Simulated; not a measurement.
**Collinear magnetic orders of MnCu2SnSe4**

Does MnCu2SnSe4 prefer parallel or opposed moments?

Main program and level: unnamed code; LDA with U = 6 eV on Cu d and U = 4 eV on Mn d; plane-wave spin-polarised DFT, collinear, default PAW files, self-consistent single point.

### Step 1. The starting structure

It takes space group I-42m (No. 121, tetragonal). The conventional cell has a = 5.795 Å, b = 5.795 Å, c = 11.483 Å, α = 90.00°, β = 90.00°, γ = 90.00°. Nearest to Mn lie 4 Se at 2.52 Å. Nearest to Cu lie 4 Se at 2.43 Å. Sn has 4 Se at 2.63 Å nearest. Se has 2 Cu at 2.43 Å and 1 Mn at 2.52 Å and 1 Sn at 2.63 Å nearest. Farther neighbours and most contacts between anions are not listed.

Structure file:

```cif
data_structure
_symmetry_space_group_name_H-M 'I-42m'
_symmetry_Int_Tables_number 121
_cell_length_a 5.7947
_cell_length_b 5.7947
_cell_length_c 11.4828
_cell_angle_alpha 90.000
_cell_angle_beta 90.000
_cell_angle_gamma 90.000
_cell_volume 385.58
loop_
_atom_site_label
_atom_site_type_symbol
_atom_site_symmetry_multiplicity
_atom_site_Wyckoff_symbol
_atom_site_fract_x
_atom_site_fract_y
_atom_site_fract_z
_atom_site_occupancy
Mn1 Mn 2 a 0.00000 0.00000 0.00000 1
Cu1 Cu 4 d 0.50000 0.00000 0.25000 1
Sn1 Sn 2 b 0.50000 0.50000 0.00000 1
Se1 Se 8 i 0.75813 0.24187 0.13600 1
```

### Step 2. Start 1: ferro +++

The density is converged from the given moments; the state reached depends on that start.

All moments start parallel, the simplest order.

Input file input.yaml:

```yaml
crystal:
  lattice:
    - [-2.89735, 2.89735, 5.74141]
    - [2.89735, -2.89735, 5.74141]
    - [2.89735, 2.89735, -5.74141]
  atoms:
    - { symbol: Mn, position: [0.0, 0.0, 0.0], spin: 4.5 }
    - { symbol: Cu, position: [0.25, 0.75, 0.5], spin: 1.0 }
    - { symbol: Cu, position: [0.75, 0.25, 0.5], spin: 1.0 }
    - { symbol: Sn, position: [0.5, 0.5, 0.0] }
    - { symbol: Se, position: [0.377868, 0.894131, 0.0] }
    - { symbol: Se, position: [0.622132, 0.622132, 0.516263] }
    - { symbol: Se, position: [0.105869, 0.105869, 0.483737] }
    - { symbol: Se, position: [0.894131, 0.377868, 0.0] }
magnetization:
  spin_polarized: true
kpoints:
  mp_grid: { grid: [6, 6, 6] }
hamiltonian:
  xc: lda
  hubbard:
    sites:
      - { species: Cu, l: d, u_eff: 6.0 }
      - { species: Mn, l: d, u_eff: 4.0 }
    projectors: ortho-atomic
scf:
  occupations: { method: fermi_dirac, width: 0.1 }
checkpoint:
  write: ground.run
  compress: false
  write_wavefunctions: false
  write_every: 100000
```

Launch:

```sh
dft run input.yaml --threads 4 --pin off --max-ram 8192MiB --backend cpu --events-out ev --progress --plain --runs-dir out
```

Numbers of over 12 decimals in the logs are rounded to 6 here.

The program printed:

```text
Engine: dft, aarch64-unknown-linux-gnu
Pseudopotentials: kind: paw
Pseudopotential: Mn, paw, valence charge 15, recommended cutoff 420 eV (normal), Mn.paw
Pseudopotential: Cu, paw, valence charge 19, recommended cutoff 420 eV (normal), Cu.paw
Pseudopotential: Sn, paw, valence charge 14, recommended cutoff 420 eV (normal), Sn.paw
Pseudopotential: Se, paw, valence charge 16, recommended cutoff 420 eV (normal), Se.paw
Functional definition: SPW92
  exchange = slater_x
  correlation = pw_c
Crystal: 8 atoms, lattice volume = 192.788 Å³
Basis set: ecut = 420 eV, 3779 PW (Γ)
Bands: 83, of which v1, the nominal top of the filled ones, is band 66 counted from 1 (65 counted from 0)
Symmetry: 8 space group operations
Space group: I-42m (ITA 121), of the structure as read, at distance tolerance 5.8e-5 Å
Magnetic group: BNS 121.327 (UNI 987), of the structure as read, at distance tolerance 5.8e-5 Å
k-points: 30 of 216 (time reversal used)
Non-local potential: Mn, projectors of the file, l = 0: 3, l = 1: 2, l = 2: 3, l = 3: 1
Non-local potential: Cu, projectors of the file, l = 0: 3, l = 1: 2, l = 2: 3, l = 3: 1
Non-local potential: Sn, projectors of the file, l = 0: 2, l = 1: 2, l = 2: 2, l = 3: 2
Non-local potential: Se, projectors of the file, l = 0: 2, l = 1: 2, l = 2: 3, l = 3: 1
PAW form: soft (Blöchl's): semilocal exchange-correlation on the pseudo side does not see the compensation charge
PAW frozen core: Mn, regenerated for the run's functional, and the local potential with it (the file was generated under x = pbe(κ = 0.804, μ = 0.219515), c = pbe(β = 0.066725))
PAW frozen core: Cu, regenerated for the run's functional, and the local potential with it (the file was generated under x = pbe(κ = 0.804, μ = 0.219515), c = pbe(β = 0.066725))
PAW frozen core: Sn, regenerated for the run's functional, and the local potential with it (the file was generated under x = pbe(κ = 0.804, μ = 0.219515), c = pbe(β = 0.066725))
PAW frozen core: Se, regenerated for the run's functional, and the local potential with it (the file was generated under x = pbe(κ = 0.804, μ = 0.219515), c = pbe(β = 0.066725))
PAW one-centre angular grid: Mn, 590 points (default); XC on 64 Gauss nodes
PAW one-centre angular grid: Cu, 590 points (default); XC on 64 Gauss nodes
PAW one-centre angular grid: Sn, 590 points (default); XC on 64 Gauss nodes
PAW one-centre angular grid: Se, 590 points (default); XC on 64 Gauss nodes
Initial density: superposition of atomic densities (chi_scale 0.1, normalization cell, long waves kept (reshape's long-wave potential 0.04 eV rms))
Starting moments: Σ|m| = 6.5 μB on 3 of 8 sites
Initial wavefunctions: pseudopotential atomic-orbital guess
Functional: x = slater, c = lda
SCF iter   1: F=—  HF=-44375.566346 eV  |F-HF|=—  |Δ(HF+E_count)|=         —  Δρ=2.67e-1 (↑1.01e-1 ↓2.67e-1)  dr2=3.01e2  dr2_m=1.78e1  M=3.908 μB ∫|m|=3.994 μB  β_m=0.30  ethr=3.10e-3  ⟨swp⟩=6.1  Hψ=18507  notcnv=0  defer=28
preconditioner: auto → Kerker (q_TF=auto, 2.558 Å⁻¹)  [metal: Δε(μ)=0.004 eV  Ē_g=11.669 eV  σ=0.100 eV  W_gap=0.01  n_scr=60 (ndim 8)  ℏωp=21.9 eV  f_vac=0.071  D(μ)=8.48/eV (n_scr^D=68)]
spin=Collinear: Kerker preconditioning applied to the charge; magnetization (m = ρ↑ − ρ↓) channel mixes plain (no charge-response kernel on spin).
SCF iter   2: F=—  HF=-44371.599691 eV  |F-HF|=—  |Δ(HF+E_count)|=    3.97e0  Δρ=1.25e-1 (↑5.52e-2 ↓1.25e-1)  dr2=2.98e1  dr2_m=5.48e0  M=4.771 μB ∫|m|=4.816 μB  β_m=0.30  ethr=3.10e-3  ⟨swp⟩=4.0  Hψ=12704  notcnv=0  defer=470
SCF iter   3: F=—  HF=-44364.863212 eV  |F-HF|=—  |Δ(HF+E_count)|=    6.74e0  Δρ=7.04e-2 (↑2.66e-2 ↓7.04e-2)  dr2=5.36e0  dr2_m=3.25e0  M=4.979 μB ∫|m|=5.016 μB  β_m=0.30  ethr=3.10e-3  ⟨swp⟩=3.2  Hψ=10772  notcnv=0  defer=465
SCF iter   4: F=—  HF=-44364.498496 eV  |F-HF|=—  |Δ(HF+E_count)|=   3.65e-1  Δρ=4.14e-2 (↑4.14e-2 ↓2.65e-2)  dr2=1.07e0  dr2_m=1.95e0  M=4.958 μB ∫|m|=4.979 μB  β_m=0.30  ethr=3.10e-3  ⟨swp⟩=3.3  Hψ=10586  notcnv=0  defer=482
SCF iter   5: F=—  HF=-44364.580787 eV  |F-HF|=—  |Δ(HF+E_count)|=   8.23e-2  Δρ=2.83e-2 (↑2.68e-2 ↓2.83e-2)  dr2=3.67e-1  dr2_m=1.26e0  M=4.973 μB ∫|m|=4.994 μB  β_m=0.30  ethr=8.13e-4  ⟨swp⟩=2.4  Hψ=8955  notcnv=0  defer=470
SCF iter   6: F=—  HF=-44364.695440 eV  |F-HF|=—  |Δ(HF+E_count)|=   1.15e-1  Δρ=2.18e-2 (↑2.18e-2 ↓1.80e-2)  dr2=1.16e-1  dr2_m=6.88e-1  M=4.974 μB ∫|m|=5.000 μB  β_m=0.30  ethr=2.80e-4  ⟨swp⟩=2.1  Hψ=6390  notcnv=0  defer=470
Mixer restart at iter 6: flushing history
spin-set hold released at iteration 6 (site moments contracting): the magnetisation degrees of freedom join the quasi-Newton model from the next iteration; the mixer history was flushed
SCF iter   7: F=—  HF=-44364.753390 eV  |F-HF|=—  |Δ(HF+E_count)|=   5.79e-2  Δρ=1.53e-2 (↑1.38e-2 ↓1.53e-2)  dr2=7.66e-2  dr2_m=3.70e-1  M=4.977 μB ∫|m|=5.009 μB  β_m=0.65  ethr=8.87e-5  ⟨swp⟩=2.2  Hψ=8519  notcnv=0  defer=453
SCF iter   8: F=—  HF=-44364.892605 eV  |F-HF|=—  |Δ(HF+E_count)|=   1.39e-1  Δρ=8.33e-3 (↑8.33e-3 ↓4.68e-3)  dr2=1.56e-1  dr2_m=1.03e-2  M=4.971 μB ∫|m|=5.015 μB  β_m=0.54  ethr=5.85e-5  ⟨swp⟩=2.1  Hψ=9691  notcnv=0  defer=456
SCF iter   9: F=—  HF=-44364.842750 eV  |F-HF|=—  |Δ(HF+E_count)|=   4.99e-2  Δρ=1.19e-3 (↑1.19e-3 ↓1.04e-3)  dr2=1.29e-2  dr2_m=1.56e-4  M=4.976 μB ∫|m|=5.025 μB  β_m=0.49  ethr=5.85e-5  ⟨swp⟩=2.1  Hψ=9653  notcnv=0  defer=453
preconditioner: auto → Resta (q_TF=auto, 2.558 Å⁻¹)  ε∞=4.1  [insulator: Δε(μ)=0.269 eV  Ē_g=12.509 eV  σ=0.100 eV  W_gap=0.56  n_scr=60 (ndim 8)  ℏωp=21.9 eV  f_vac=0.127  D(μ)=0.25/eV (n_scr^D=0)  ε∞_Penn≈4.1]
spin=Collinear: Resta preconditioning applied to the charge; magnetization (m = ρ↑ − ρ↓) channel mixes plain (no charge-response kernel on spin).
SCF iter  10: F=—  HF=-44364.839896 eV  |F-HF|=—  |Δ(HF+E_count)|=   2.85e-3  Δρ=6.70e-4 (↑5.94e-4 ↓6.70e-4)  dr2=3.16e-3  dr2_m=5.22e-5  M=4.974 μB ∫|m|=5.024 μB  β_m=0.74  ethr=9.82e-6  ⟨swp⟩=2.0  Hψ=6782  notcnv=0  defer=453
SCF iter  11: F=—  HF=-44364.839961 eV  |F-HF|=—  |Δ(HF+E_count)|=   6.56e-5  Δρ=2.28e-4 (↑2.28e-4 ↓1.88e-4)  dr2=3.88e-4  dr2_m=4.70e-6  M=4.973 μB ∫|m|=5.024 μB  β_m=0.80  ethr=2.42e-6  ⟨swp⟩=2.4  Hψ=5978  notcnv=0  defer=453
SCF iter  12: F=—  HF=-44364.839937 eV  |F-HF|=—  |Δ(HF+E_count)|=   2.40e-5  Δρ=6.49e-5 (↑5.16e-5 ↓6.49e-5)  dr2=3.02e-5  dr2_m=2.08e-7  M=4.973 μB ∫|m|=5.024 μB  β_m=0.90  ethr=2.96e-7  ⟨swp⟩=2.0  Hψ=6008  notcnv=0  defer=453
SCF iter  13: F=—  HF=-44364.839942 eV  |F-HF|=—  |Δ(HF+E_count)|=   4.84e-6  Δρ=3.35e-5 (↑3.35e-5 ↓3.14e-5)  dr2=8.00e-6  dr2_m=8.43e-9  M=4.973 μB ∫|m|=5.023 μB  β_m=0.93  ethr=2.31e-8  ⟨swp⟩=2.3  Hψ=7059  notcnv=0  defer=453
SCF iter  14: F=—  HF=-44364.839941 eV  |F-HF|=—  |Δ(HF+E_count)|=   1.16e-6  Δρ=6.10e-6 (↑5.02e-6 ↓6.10e-6)  dr2=2.85e-7  dr2_m=1.41e-9  M=4.973 μB ∫|m|=5.023 μB  β_m=0.80  ethr=6.11e-9  ⟨swp⟩=2.0  Hψ=7818  notcnv=0  defer=453
iter 15 met the thresholds in force, and the SCF goes on: an eigenvalue changes by 0.82 meV, over its tolerance of 0.50 meV (output.eigenvalues, Limitations)
SCF iter  15: F=-44364.839941 eV  HF=-44364.839941 eV  |F-HF|=2.05e-8  |Δ(HF+E_count)|=   1.32e-7  Δρ=3.34e-6 (↑3.34e-6 ↓3.26e-6)  dr2=7.54e-8  dr2_m=1.97e-10  M=4.973 μB ∫|m|=5.023 μB  β_m=0.84  ethr=7.63e-11  ⟨swp⟩=4.0  Hψ=13246  notcnv=0
SCF iter  16: F=-44364.839941 eV  HF=-44364.839941 eV  |F-HF|=8.79e-9  |Δ(HF+E_count)|=   1.31e-8  Δρ=1.61e-6 (↑1.61e-6 ↓1.58e-6)  dr2=1.59e-8  dr2_m=8.12e-11  M=4.973 μB ∫|m|=5.023 μB  ethr=5.76e-11  ⟨swp⟩=1.0  Hψ=13079  notcnv=0
SCF 1 converged in 16 iterations: F = -44364.839941 eV  dr2 = 1.59e-8
  greatest PAW one-centre occupation: 1.004 electrons in one spin orbital (limit 2), on the Mn atom at site 0 (counted from 0), in its partial waves of l = 1
SCF converged after 16 iterations
an eigenvalue changed by more than its tolerance at an iteration that met the thresholds in force, so the SCF went on 1 time: the last check found none over its tolerance
Magnetization: 4.9731 μB (67.9865 up, 63.0135 down)
Absolute magnetization: 5.0252 μB (∫|ρ↑−ρ↓|, with the PAW one-centre terms)
Spin contamination: 0.0417 ħ² per cell (⟨S²⟩ above its minimum at these occupations)
Per-site moments (μB) at R_I (Å): [(4.314916, 1.040898), (0.013986, 1.003263), (0.013986, 1.003263), (0.020980, 1.084614), (0.00901087, 1.003263), (0.00901087, 1.003263), (0.00901087, 1.003263), (0.00901087, 1.003263)]
Free energy (F): -44364.839941 eV
Harris-Foulkes:  -44364.839941 eV  (|F-HF|=8.79e-9)
Internal energy: -44364.827767 eV  (E = F + TS)
E sigma→0 (E₀):  -44364.833854 eV
Entropy (-TS):   -0.012174 eV (-1.522 meV/atom)
Fermi energy:    7.860317 eV
--- Per-component energies (eV) ---
  E_band       = -3090.684168
  E_kinetic    = 1563.407770
  E_local      = -25213.516245  (includes V_loc(G=0)·N_el)
  E_nonlocal   = -1311.391834
  E_hartree    = 11777.864728
  E_xc         = -1075.813733
  E_vxc        = -858.046098  (∫ρ·V_xc dr)
  E_hubbard    = 1.328759  (on-site DFT+U / exact-exchange correction)
  E_vhub       = -67.341240  (the Hubbard potential's part of the band-sum identity)
  E_paw        = -15763.622747  (= ΣΔE_a)
  E_vpaw       = -759.540857  (= ΣTr[D̂ρ^β])
  E_aug_tail   = -0.002016  (compensation charges beyond the density's cutoff)
  E_ewald      = -14353.660069
  E_core_change = 10.577621  (= ΣΔE_core)
  E_smearing   = -0.012174  (= −TS)
  E_closure    = 0.000000  (closes the sum)
  Σ components = -44364.839941   (vs F -44364.839941, Δ=0.00e0)
Occupation matrices written to <dir>
```

Wall time 47 s (4 threads of Arm Neoverse V2, shared host); peak memory 1.2 GiB.

Site moment by atom:

```
atom  site moment (μB)
 Mn1              4.31
 Cu2              0.01
 Cu3              0.01
 Sn4              0.02
 Se5              0.01
 Se6              0.01
 Se7              0.01
 Se8              0.01
```

The run ends ferromagnetic, with moments up to 4.31 μB; some typed moments fell under 0.15 μB.

### Step 3. Start 2: ferri +−−

Now an order with opposed moments, at the same cutoff and smearing.

The shells start from the occupation matrices of the lowest run so far, in the hope that the orders share one orbital state.

Input file input.yaml:

```yaml
crystal:
  lattice:
    - [-2.89735, 2.89735, 5.74141]
    - [2.89735, -2.89735, 5.74141]
    - [2.89735, 2.89735, -5.74141]
  atoms:
    - { symbol: Mn, position: [0.0, 0.0, 0.0], spin: 4.5 }
    - { symbol: Cu, position: [0.25, 0.75, 0.5], spin: -1.0 }
    - { symbol: Cu, position: [0.75, 0.25, 0.5], spin: -1.0 }
    - { symbol: Sn, position: [0.5, 0.5, 0.0] }
    - { symbol: Se, position: [0.377868, 0.894131, 0.0] }
    - { symbol: Se, position: [0.622132, 0.622132, 0.516263] }
    - { symbol: Se, position: [0.105869, 0.105869, 0.483737] }
    - { symbol: Se, position: [0.894131, 0.377868, 0.0] }
magnetization:
  spin_polarized: true
kpoints:
  mp_grid: { grid: [6, 6, 6] }
hamiltonian:
  xc: lda
  hubbard:
    occupation_matrices:
      a0_more:
        matrix:
          - [0.9921, 0.0, 0.0, 0.0, 0.0]
          - [0.0, 0.9902, 0.0, 0.0, 0.0]
          - [0.0, 0.0, 0.9902, 0.0, 0.0]
          - [0.0, 0.0, 0.0, 0.9971, 0.0]
          - [0.0, 0.0, 0.0, 0.0, 0.9924]
      a0_less:
        matrix:
          - [0.023, 0.0, 0.0, 0.0, 0.0]
          - [0.0, 0.1, 0.0, 0.0, 0.0]
          - [0.0, 0.0, 0.1, 0.0, 0.0]
          - [0.0, 0.0, 0.0, 0.0357, 0.0]
          - [0.0, 0.0, 0.0, 0.0, 0.0901]
      a1_more:
        matrix:
          - [0.9939, 0.0, 0.0, 0.0, 0.0]
          - [0.0, 0.9898, 0.0, 0.0, 0.0]
          - [0.0, 0.0, 0.9898, 0.0, 0.0]
          - [0.0, 0.0, 0.0, 0.9902, -0.0042]
          - [0.0, 0.0, 0.0, -0.0042, 0.9863]
      a1_less:
        matrix:
          - [0.9935, 0.0, 0.0, 0.0, 0.0]
          - [0.0, 0.989, 0.0, 0.0, 0.0]
          - [0.0, 0.0, 0.989, 0.0, 0.0]
          - [0.0, 0.0, 0.0, 0.99, -0.0038]
          - [0.0, 0.0, 0.0, -0.0038, 0.9848]
      a2_more:
        matrix:
          - [0.9939, 0.0, 0.0, 0.0, 0.0]
          - [0.0, 0.9898, 0.0, 0.0, 0.0]
          - [0.0, 0.0, 0.9898, 0.0, 0.0]
          - [0.0, 0.0, 0.0, 0.9902, 0.0042]
          - [0.0, 0.0, 0.0, 0.0042, 0.9863]
      a2_less:
        matrix:
          - [0.9935, 0.0, 0.0, 0.0, 0.0]
          - [0.0, 0.989, 0.0, 0.0, 0.0]
          - [0.0, 0.0, 0.989, 0.0, 0.0]
          - [0.0, 0.0, 0.0, 0.99, 0.0038]
          - [0.0, 0.0, 0.0, 0.0038, 0.9848]
    sites:
      - { site: 0, l: d, u_eff: 4.0, starting_ns: [{ spin: up, occupation_matrix: a0_more }, { spin: down, occupation_matrix: a0_less }] }
      - { site: 1, l: d, u_eff: 6.0, starting_ns: [{ spin: up, occupation_matrix: a1_less }, { spin: down, occupation_matrix: a1_more }] }
      - { site: 2, l: d, u_eff: 6.0, starting_ns: [{ spin: up, occupation_matrix: a2_less }, { spin: down, occupation_matrix: a2_more }] }
    projectors: ortho-atomic
scf:
  occupations: { method: fermi_dirac, width: 0.1 }
  lower_state_search: "off"
checkpoint:
  write: ground.run
  compress: false
  write_wavefunctions: false
  write_every: 100000
```

The program printed:

```text
[...]
Crystal: 8 atoms, lattice volume = 192.788 Å³
Basis set: ecut = 420 eV, 3779 PW (Γ)
Bands: 83, of which v1, the nominal top of the filled ones, is band 66 counted from 1 (65 counted from 0)
Symmetry: 8 space group operations
[...]
k-points: 30 of 216 (time reversal used)
[...]
Starting moments: Σ|m| = 6.5 μB on 3 of 8 sites
[...]
SCF iter   1: F=—  HF=-44374.784710 eV  |F-HF|=—  |Δ(HF+E_count)|=         —  Δρ=2.52e-1 (↑9.31e-2 ↓2.52e-1)  dr2=2.67e2  dr2_m=1.67e1  M=-0.846 μB ∫|m|=2.173 μB  β_m=0.30  ethr=3.10e-3  ⟨swp⟩=5.9  Hψ=18088  notcnv=0  defer=69
[...]
SCF iter  15: F=-44364.839941 eV  HF=-44364.839941 eV  |F-HF|=3.51e-8  |Δ(HF+E_count)|=   5.16e-8  Δρ=1.65e-6 (↑1.65e-6 ↓1.46e-6)  dr2=2.80e-8  dr2_m=2.13e-10  M=4.973 μB ∫|m|=5.023 μB  ethr=7.63e-11  ⟨swp⟩=3.0  Hψ=11232  notcnv=0
SCF 1 converged in 15 iterations: F = -44364.839941 eV  dr2 = 2.80e-8
[...]
SCF converged after 15 iterations
Magnetization: 4.9731 μB (67.9865 up, 63.0135 down)
Absolute magnetization: 5.0252 μB (∫|ρ↑−ρ↓|, with the PAW one-centre terms)
[...]
Per-site moments (μB) at R_I (Å): [(4.314917, 1.040898), (0.013986, 1.003263), (0.013986, 1.003263), (0.020980, 1.084614), (0.00901095, 1.003263), (0.00901095, 1.003263), (0.00901095, 1.003263), (0.00901095, 1.003263)]
Free energy (F): -44364.839941 eV
[...]
Internal energy: -44364.827766 eV  (E = F + TS)
E sigma→0 (E₀):  -44364.833854 eV
Entropy (-TS):   -0.012174 eV (-1.522 meV/atom)
Fermi energy:    7.860336 eV
[...]
--- Specified on-site occupations, and those of the state reported ---
  electrons in the specified blocks: 25.1034 specified, 25.1032 found
  site 2 (l=d) ↑: largest change of an orbital's occupation 0.0016; electrons 4.9463 specified, 4.9500 found; spectral distance 0.0017
[...]
site 2 (l=d) ↓: largest change of an orbital's occupation 0.0016; electrons 4.9500 specified, 4.9462 found; spectral distance 0.0017
[...]
Occupation matrices written to <dir>
```

Elapsed: 42 s, on 4 threads; peak memory 1.2 GiB.

Site moment by atom:

```
atom  site moment (μB)
 Mn1              4.31
 Cu2              0.01
 Cu3              0.01
 Sn4              0.02
 Se5              0.01
 Se6              0.01
 Se7              0.01
 Se8              0.01
```

The run ends ferromagnetic, with moments up to 4.31 μB; some typed moments fell under 0.15 μB.

[end of part 1 of 2]

[Logs and program files are shortened in this print: banners, set-up blocks, solver, clock and traceback lines can be left out without a mark of their own.]

[Logs are printed without paths, hosts, clocks, repeated set-up lines and the standing remarks that a program may print on its own settings, such as how far it seeks lower states.]

[Hosts, paths, dates, database ids (printed as entryN), source tags and the programs' standing remarks are cut or masked in the printed files.]

[Where a cell is said to come from a database of computed structures, the database is the Materials Project.]
